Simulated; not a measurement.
# ZrO2 (P2_1/c): Cu_Zr, q = +1

Aim: the structure, spin and electronic states of Cu_Zr in ZrO2 (P2_1/c) with charge +1. The model is a cell of 96 host atoms with 1 Zr taken out and 1 Cu put in.

Calculated with an electronic-structure code; plane-wave PAW DFT, r2SCAN and PBEsol; relaxation and single points of a defect supercell at fixed charge in a uniform background.

Report form: the programs' logs are mostly left out.

### Step 1. The structure

The cell holds 96 atoms: 31 Zr, 64 O and 1 Cu. Cell: a = 10.304 Å, b = 10.454 Å, c = 10.658 Å, α = 90.0°, β = 99.4°, γ = 90.0°. It derives from ZrO2 (space group P2_1/c). Nearest the centre at fractional (0.638, 0.521, 0.605): Cu88 at 0.00 Å, O90 at 2.05 Å, O24 at 2.07 Å, O68 at 2.15 Å, O77 at 2.16 Å, O91 at 2.17 Å, O93 at 2.26 Å, O58 at 2.27 Å. The cell carries charge +1.

The host's dielectric constants go in as inputs: principal values (4.99, 5.46, 5.48) for the electrons alone, principal values (17.55, 22.75, 24.92) with the ions, computed on the host (DFPT, PBEsol, on the r2SCAN cell), and a cell off the functional's own equilibrium shifts the ionic part.

The cell's shortest repeat is 10.3 Å.

The run is spin-polarised, with the moment locked to 2 μB.

### Step 2. Geometry, r2SCAN

Each atom starts 0.05 Å or so off its site in a random direction. Forces are taken at one point at (¼, ¼, ¼). The cell holds 1 electron fewer than the neutral one, with a uniform background that keeps it neutral on the whole. The moment is locked at 2 μB to get this spin state; other moments, where tried, are runs of their own.

Input file qp1_M2.relax/input.yaml:

```yaml
crystal:
  lattice:
    - [10.30448712, 0.0, 0.00352834]
    - [0.0, 10.45403705, 0.0]
    - [-1.74354127, 0.0, 10.51483505]
  atoms:
    - { symbol: Zr, position: [0.36192815, 0.47894413, 0.39512011] }
    - { symbol: Zr, position: [0.36192815, 0.27105587, 0.14512011] }
[... 7 atom lines left out ...]
    - { symbol: O, position: [0.22480158, 0.37131398, 0.48895345] }
    - { symbol: O, position: [0.4653976, 0.33315554, 0.32798761] }
[... 1 atom line left out ...]
    - { symbol: Zr, position: [0.36192815, 0.47894413, 0.89512011] }
    - { symbol: Zr, position: [0.36192815, 0.27105587, 0.64512011] }
[... 8 atom lines left out ...]
    - { symbol: O, position: [0.4653976, 0.33315554, 0.82798761] }
    - { symbol: O, position: [0.4653976, 0.41684446, 0.57798761] }
[... 4 atom lines left out ...]
    - { symbol: O, position: [0.0346024, 0.58315554, 0.42201239] }
[... 3 atom lines left out ...]
    - { symbol: O, position: [0.27519842, 0.62131398, 0.26104655] }
[... 1 atom line left out ...]
    - { symbol: O, position: [0.4653976, 0.83315554, 0.32798761] }
[... 2 atom lines left out ...]
    - { symbol: Zr, position: [0.36192815, 0.77105587, 0.64512011] }
[... 2 atom lines left out ...]
    - { symbol: O, position: [0.0346024, 0.58315554, 0.92201239] }
    - { symbol: O, position: [0.0346024, 0.66684446, 0.67201239] }
    - { symbol: O, position: [0.27519842, 0.62868602, 0.51104655] }
[... 1 atom line left out ...]
    - { symbol: O, position: [0.27519842, 0.62131398, 0.76104655] }
[... 1 atom line left out ...]
    - { symbol: O, position: [0.4653976, 0.83315554, 0.82798761] }
    - { symbol: O, position: [0.4653976, 0.91684446, 0.57798761] }
    - { symbol: Zr, position: [0.86192815, 0.47894413, 0.39512011] }
[... 1 atom line left out ...]
    - { symbol: Zr, position: [0.63807185, 0.22894413, 0.35487989] }
[... 4 atom lines left out ...]
    - { symbol: O, position: [0.72480158, 0.37868602, 0.23895345] }
[... 1 atom line left out ...]
    - { symbol: O, position: [0.72480158, 0.37131398, 0.48895345] }
[... 2 atom lines left out ...]
    - { symbol: Zr, position: [0.86192815, 0.47894413, 0.89512011] }
    - { symbol: Zr, position: [0.86192815, 0.27105587, 0.64512011] }
    - { symbol: Zr, position: [0.63807185, 0.22894413, 0.85487989] }
[... 2 atom lines left out ...]
    - { symbol: O, position: [0.5346024, 0.16684446, 0.67201239] }
    - { symbol: O, position: [0.77519842, 0.12868602, 0.51104655] }
    - { symbol: O, position: [0.72480158, 0.37868602, 0.73895345] }
    - { symbol: O, position: [0.77519842, 0.12131398, 0.76104655] }
    - { symbol: O, position: [0.72480158, 0.37131398, 0.98895345] }
    - { symbol: O, position: [0.9653976, 0.33315554, 0.82798761] }
    - { symbol: O, position: [0.9653976, 0.41684446, 0.57798761] }
[... 2 atom lines left out ...]
    - { symbol: Zr, position: [0.63807185, 0.72894413, 0.35487989] }
[... 1 atom line left out ...]
    - { symbol: O, position: [0.5346024, 0.58315554, 0.42201239] }
    - { symbol: O, position: [0.5346024, 0.66684446, 0.17201239] }
    - { symbol: O, position: [0.77519842, 0.62868602, 0.01104655] }
[... 1 atom line left out ...]
    - { symbol: O, position: [0.77519842, 0.62131398, 0.26104655] }
    - { symbol: O, position: [0.72480158, 0.87131398, 0.48895345] }
[... 3 atom lines left out ...]
    - { symbol: Zr, position: [0.86192815, 0.77105587, 0.64512011] }
    - { symbol: Zr, position: [0.63807185, 0.72894413, 0.85487989] }
    - { symbol: Cu, position: [0.63807185, 0.52105587, 0.60487989], spin: 2.0 }
    - { symbol: O, position: [0.5346024, 0.58315554, 0.92201239] }
    - { symbol: O, position: [0.5346024, 0.66684446, 0.67201239] }
    - { symbol: O, position: [0.77519842, 0.62868602, 0.51104655] }
    - { symbol: O, position: [0.72480158, 0.87868602, 0.73895345] }
    - { symbol: O, position: [0.77519842, 0.62131398, 0.76104655] }
[... 2 atom lines left out ...]
    - { symbol: O, position: [0.9653976, 0.91684446, 0.57798761] }
  host:
    repeats: [2, 2, 2]
    atoms:
      - { symbol: Zr, position: [0.7238563, 0.95788826, 0.79024022] }
      - { symbol: Zr, position: [0.7238563, 0.54211174, 0.29024022] }
      # ... 10 more atoms of the perfect host
total_charge: 1
basis:
  ecutwfc: 500
  xc_grid: 2
hamiltonian:
  xc: r2scan
  pseudopotentials: { kind: paw, paw: { folder: soft_1 } }
kpoints:
  mp_grid: { grid: [1, 1, 1], shift: [0.25, 0.25, 0.25] }
magnetization:
  spin_polarized: true
  initial_magnetization: 2
  spin_locking: { lock_magnetization: hard }
scf:
  occupations: { method: fixed }
  max_iter: 60
output:
  forces: true
  charged_corrections:
    epsilon: [[5.41, 0.0, 0.17], [0.0, 5.46, 0.0], [0.17, 0.0, 5.06]]
    static_epsilon: [[24.57, 0.0, 1.56], [0.0, 22.75, 0.0], [1.56, 0.0, 17.9]]
    defect_position: [0.638072, 0.521056, 0.60488]
relax:
  f_tol: 0.02
  max_steps: 80
  random_displacement: { amplitude: 0.05, seed: 8539 }
checkpoint:
  write: "../qp1_M2.relax.run"
  compress: false
  write_wavefunctions: true
  write_every: 100000
```

Started as:

```console
$ dft run input.yaml --threads 5 --pin off --max-ram 37683MiB --backend cuda --events-out ev --progress --plain --runs-dir out
```

Wall time 34 s (1 × NVIDIA H100 80GB HBM3 with 5 threads of AMD EPYC 7R13 (Zen 3), shared host); peak memory 3.2 GiB.

The steps of the relaxation:

| step | energy less that of the first step (eV) | largest force component (eV/Å) |
| --- | --- | --- |
| 1 | 0.0000 | 1.7947 |
| 2 | -1.3211 | 0.9910 |
| 3 | -2.0897 | 0.7512 |
| 4 | -2.0803 | 1.0173 |
| 5 | -2.2869 | 0.2711 |
| 6 | -2.3278 | 0.3474 |
| 7 | -2.3514 | 0.4533 |
| 8 | -2.4061 | 0.2251 |
| 9 | -2.4304 | 0.2941 |
| 10 | -2.4543 | 0.0769 |
| 11 | -2.4567 | 0.0531 |
| 12 | -2.4575 | 0.0226 |
| 13 | -2.4578 | 0.0067 |

Relaxation step 4 was tried and not accepted.

The atoms that moved most (Å, from the sites as typed, ahead of the random displacement, the mean shift of all atoms taken out):

```csv
atom,dx,dy,dz,length
O68,0.019,0.327,-0.137,0.355
O93,0.197,0.205,0.210,0.353
Cu88,-0.087,-0.109,-0.271,0.305
O91,-0.121,-0.102,0.139,0.211
O90,0.142,-0.043,0.011,0.149
O78,-0.046,-0.081,0.103,0.139
O69,-0.026,0.098,0.007,0.101
O89,-0.037,0.034,0.060,0.079
```

The largest force component ends at 0.0067 eV/Å, within the tolerance of 0.02 eV/Å. The energy fell by 2.46 eV, counted from the randomly displaced start.

Neighbours of Cu88 at the end:

```
atom  distance (Å)
 O77         1.866
 O24         1.870
 O91         1.998
 O68         2.020
 O90         2.101
 O58         2.139
 O93         2.898
 Zr1         3.132
```

### Step 3. Single point on the relaxed structure

The relaxed structure is kept and the sampling changed to a 2×2×2 shifted mesh. This run also reports how far each state near the gap is spread, and the spin density at the nuclei.

The sampling is now a 2×2×2 shifted mesh.

Input file qp1_M2.point/input.yaml:

```yaml
crystal:
  checkpoint: "../qp1_M2.relax.run"
  host: checkpoint
total_charge: 1
basis:
  ecutwfc: 500
  xc_grid: 2
hamiltonian:
  xc: r2scan
  pseudopotentials: { kind: paw, paw: { folder: soft_1 } }
kpoints:
  mp_grid: { grid: [2, 2, 2], shift: [0.5, 0.5, 0.5] }
magnetization:
  spin_polarized: true
  initial_magnetization: 2
  spin_locking: { lock_magnetization: hard }
scf:
  occupations: { method: fermi_dirac, width: 0.01 }
  max_iter: 60
output:
  forces: true
  eigenvalues: true
  charged_corrections:
    epsilon: [[5.41, 0.0, 0.17], [0.0, 5.46, 0.0], [0.17, 0.0, 5.06]]
    static_epsilon: [[24.57, 0.0, 1.56], [0.0, 22.75, 0.0], [1.56, 0.0, 17.9]]
    defect_position: [0.638072, 0.521056, 0.60488]
  eigenstates: { localisation: true }
  populations: true
  efg: {}
checkpoint:
  read: "../qp1_M2.relax.run"
  write: "../qp1_M2.point.run"
  compress: false
  write_wavefunctions: false
  write_every: 100000
```

The job ended after 36 s (1 × NVIDIA H100 80GB HBM3 with 5 threads; peak memory 4.1 GiB).

Under r2SCAN at a 2×2×2 shifted mesh the largest force component on this structure is 0.02 eV/Å.

From eigenstates.tsv, first k-point; energies on the run's zero. The participation number counts the atoms that a state is spread over, of 96; bands count from 0.

| spin | band | energy (eV) | occupation | participation | largest share on | share |
| --- | --- | --- | --- | --- | --- | --- |
| down | 380 | 9.453 | 1.00 | 44.9 | O18 | 0.05 |
| down | 381 | 9.513 | 1.00 | 51.1 | O66 | 0.04 |
| down | 382 | 9.564 | 1.00 | 27.9 | O90 | 0.14 |
| down | 383 | 9.592 | 1.00 | 33.5 | O90 | 0.09 |
| down | 384 | 9.770 | 1.00 | 32.1 | O90 | 0.07 |
| down | 385 | 9.796 | 1.00 | 20.3 | O90 | 0.17 |
| down | 386 | 10.251 | 0.00 | 3.5 | O93 | 0.51 |
| down | 387 | 10.632 | 0.00 | 4.8 | Cu88 | 0.38 |
| down | 388 | 10.728 | 0.00 | 4.8 | Cu88 | 0.38 |
| down | 389 | 14.174 | 0.00 | 59.6 | Zr37 | 0.03 |
| down | 390 | 14.275 | 0.00 | 62.7 | Zr15 | 0.03 |
| up | 382 | 9.450 | 1.00 | 37.6 | O90 | 0.09 |
| up | 383 | 9.501 | 1.00 | 56.6 | O90 | 0.04 |
| up | 384 | 9.557 | 1.00 | 42.1 | O18 | 0.06 |
| up | 385 | 9.604 | 1.00 | 17.3 | Cu88 | 0.14 |
| up | 386 | 9.724 | 1.00 | 23.1 | O24 | 0.08 |
| up | 387 | 9.765 | 1.00 | 22.7 | O18 | 0.08 |
| up | 388 | 10.301 | 0.00 | 6.0 | Cu88 | 0.30 |
| up | 389 | 14.169 | 0.00 | 60.0 | Zr37 | 0.03 |
| up | 390 | 14.269 | 0.00 | 62.9 | Zr15 | 0.03 |
| up | 391 | 14.370 | 0.00 | 61.0 | Zr37 | 0.03 |
| up | 392 | 14.475 | 0.00 | 46.1 | Zr14 | 0.05 |

Under r2SCAN at the first k-point of a 2×2×2 shifted mesh, the highest filled state is spin down, spread over 20 of 96 atoms, and the lowest empty one, 0.46 eV above it, is spin down, spread over 3 of 96 atoms.

Löwdin populations of the atoms near the centre, and their excess over far atoms of the same element, which can also hold differences between inequivalent host sites (the log counts sites from 0):

| atom | distance from the centre (Å) | electrons | excess |
| --- | --- | --- | --- |
| Cu88 | 0.30 | 17.488 | - |
| O68 | 1.86 | 6.746 | 0.024 |
| O90 | 1.95 | 6.713 | -0.009 |
| O91 | 1.97 | 6.750 | 0.028 |
| O24 | 2.02 | 6.698 | -0.024 |
| O77 | 2.09 | 6.657 | -0.065 |
| O58 | 2.31 | 6.745 | 0.022 |
| O93 | 2.61 | 6.505 | -0.218 |

The largest moments in the atoms' spheres: O93 0.56, Cu88 0.47, O90 0.31, O58 0.14, O95 0.14, O68 0.12 μB.

Isotropic hyperfine couplings from the contact spin densities (Fermi contact term with core polarisation, no dipolar part), the largest:

```
atom  isotope  distance from the centre (Å)  contact spin density (e/Å³)  A (MHz)
Cu88     63Cu                          0.30                       -0.788    -69.2
 O90      17O                          1.95                        0.868    -39.0
 O93      17O                          2.61                        0.657    -29.5
 O58      17O                          2.31                        0.548    -24.6
 O68      17O                          1.86                        0.289    -13.0
 O95      17O                          4.99                        0.195     -8.8
 O24      17O                          2.02                        0.179     -8.0
 O91      17O                          1.97                        0.163     -7.3
Zr61     91Zr                          3.60                       -0.195      6.0
Zr86     91Zr                          3.48                       -0.146      4.5
```

### Step 4. Single point on the relaxed structure, PBEsol

PBEsol on the same structure is run to see how far the result rests on the functional, though not on the errors that semilocal functionals share; the sampling changes too, to one point at (¼, ¼, ¼), so differences hold both changes. This run also reports how far each state near the gap is spread, and the spin density at the nuclei.

The sampling is now one point at (¼, ¼, ¼).

qp1_M2.pbesol/input.yaml, as its differences from qp1_M2.point/input.yaml of step 3:

```diff
@@ -5,9 +5,9 @@
 basis:
-  ecutwfc: 500
+  ecutwfc: 420
   xc_grid: 2
 hamiltonian:
-  xc: r2scan
-  pseudopotentials: { kind: paw, paw: { folder: soft_1 } }
+  xc: pbesol
+  pseudopotentials: { kind: paw, paw: { folder: soft_1 }, xc_functional: pbe }
 kpoints:
-  mp_grid: { grid: [2, 2, 2], shift: [0.5, 0.5, 0.5] }
+  mp_grid: { grid: [1, 1, 1], shift: [0.25, 0.25, 0.25] }
 magnetization:
@@ -30,4 +30,3 @@
 checkpoint:
-  read: "../qp1_M2.relax.run"
-  write: "../qp1_M2.point.run"
+  write: "../qp1_M2.pbesol.run"
   compress: false
```

The job ended after 15 s (1 × NVIDIA H100 80GB HBM3 with 5 threads; peak memory 1.7 GiB).

Under PBEsol at one point at (¼, ¼, ¼) the largest force component on this structure is 0.51 eV/Å, so it isn't at rest in these settings.

Under PBEsol at one point at (¼, ¼, ¼), the highest filled state is spin down, spread over 15 of 96 atoms, and the lowest empty one, 0.19 eV above it, is spin down, spread over 5 of 96 atoms.

The largest moments in the atoms' spheres: O93 0.42, Cu88 0.38, O90 0.31, O58 0.14, O95 0.14, O68 0.12 μB.

Isotropic hyperfine couplings from the contact spin densities (Fermi contact term with core polarisation, no dipolar part), the largest:

```
atom  isotope  distance from the centre (Å)  contact spin density (e/Å³)  A (MHz)
Cu88     63Cu                          0.30                       -0.747    -65.6
 O90      17O                          1.95                        0.626    -28.1
 O58      17O                          2.31                        0.436    -19.6
 O93      17O                          2.61                        0.186     -8.4
 O68      17O                          1.86                        0.180     -8.1
```

From the caveats of place-levels on the r2SCAN run of this state at a 2×2×2 shifted mesh, each cut to its opening words:

- charge +1 (2 μB): it parts from the run at its places by a charge that spreads by about 1.9 Å along one vector (1.8 Å or more is wide), by its potential at epsilon [[5.41, 0, [...]
- charge +1 (2 μB): its displacements don't fall off away from the defect: farther atoms stand 0.019 Å off the host's places
- charge +1 (2 μB): flagged: stability check not made

### Step 5. Results

| Quantity | Value |
| --- | --- |
| charge | +1 |
| total moment | 2.00 μB, locked in the input |
| energy gained in the first finished relaxation of this state as set up | 2.46 eV, from the randomly displaced start |
| largest displacement from the ideal sites (r2SCAN) | 0.35 Å |
| neighbours of Cu88 (r2SCAN) | O 1.87, O 1.87, O 2.00, O 2.02, O 2.10, O 2.14 Å |
| move of Cu88 off its site | 0.30 Å |
| highest filled state at the first k-point (r2SCAN, 2×2×2 shifted mesh) | spin down, spread over 20 of 96 atoms |
| lowest empty state at the first k-point (r2SCAN, 2×2×2 shifted mesh) | 0.46 eV above it, spin down, spread over 3 of 96 atoms |
| largest moment in an atom's sphere (r2SCAN, 2×2×2 shifted mesh) | 0.56 μB on O93 |
| highest filled state at the first k-point (PBEsol, one point at (¼, ¼, ¼)) | spin down, spread over 15 of 96 atoms |
| lowest empty state at the first k-point (PBEsol, one point at (¼, ¼, ¼)) | 0.19 eV above it, spin down, spread over 5 of 96 atoms |
| largest moment in an atom's sphere (PBEsol, one point at (¼, ¼, ¼)) | 0.42 μB on O93; 1 other comes within a tenth of that |

What this shows: At charge +1 the cell relaxes by 2.46 eV from its start (a figure that depends in part on that start) in its first finished relaxation; after the last one (r2SCAN) atoms stand up to 0.35 Å from the ideal sites; at the first k-point (r2SCAN, 2×2×2 shifted mesh) the highest filled state is spread over 20 of 96 atoms and the lowest empty one lies 0.46 eV above it. place-levels (r2SCAN) holds charge +1 at 2 μB (lowest), 4 μB (0.08 eV over the lowest) and 0 μB (0.14 eV over the lowest), and puts (+1/0) at 0.00 eV above the valence top, with a gap of 4.16 eV. The energy fell by 2.458 eV from the randomly displaced start; against the sites as typed, O68 ends farthest off, by 0.35 Å, once the mean shift is taken out. Against a neutral run at the same places, place-levels reads the difference in charge as wide (1.86 Å where it is widest against the cell, wide from 1.76 Å); the carrier so read can be that of either run. Limits (r2SCAN results): r2SCAN makes the gap too small and tends to spread out bound carriers.

[Logs are printed without paths, hosts, clocks, repeated set-up lines and the standing remarks that a program may print on its own settings, such as how far it seeks lower states.]

[Hosts, paths, dates, database ids (printed as entryN), source tags and the programs' standing remarks are cut or masked in the printed files.]

[A defect's name tells the site on which it was built; relaxed atoms can leave that site.]

[For some hosts the program warned that the k-mesh of the response run may be too coarse for force constants and the static dielectric constant; such warnings are not shown here.]
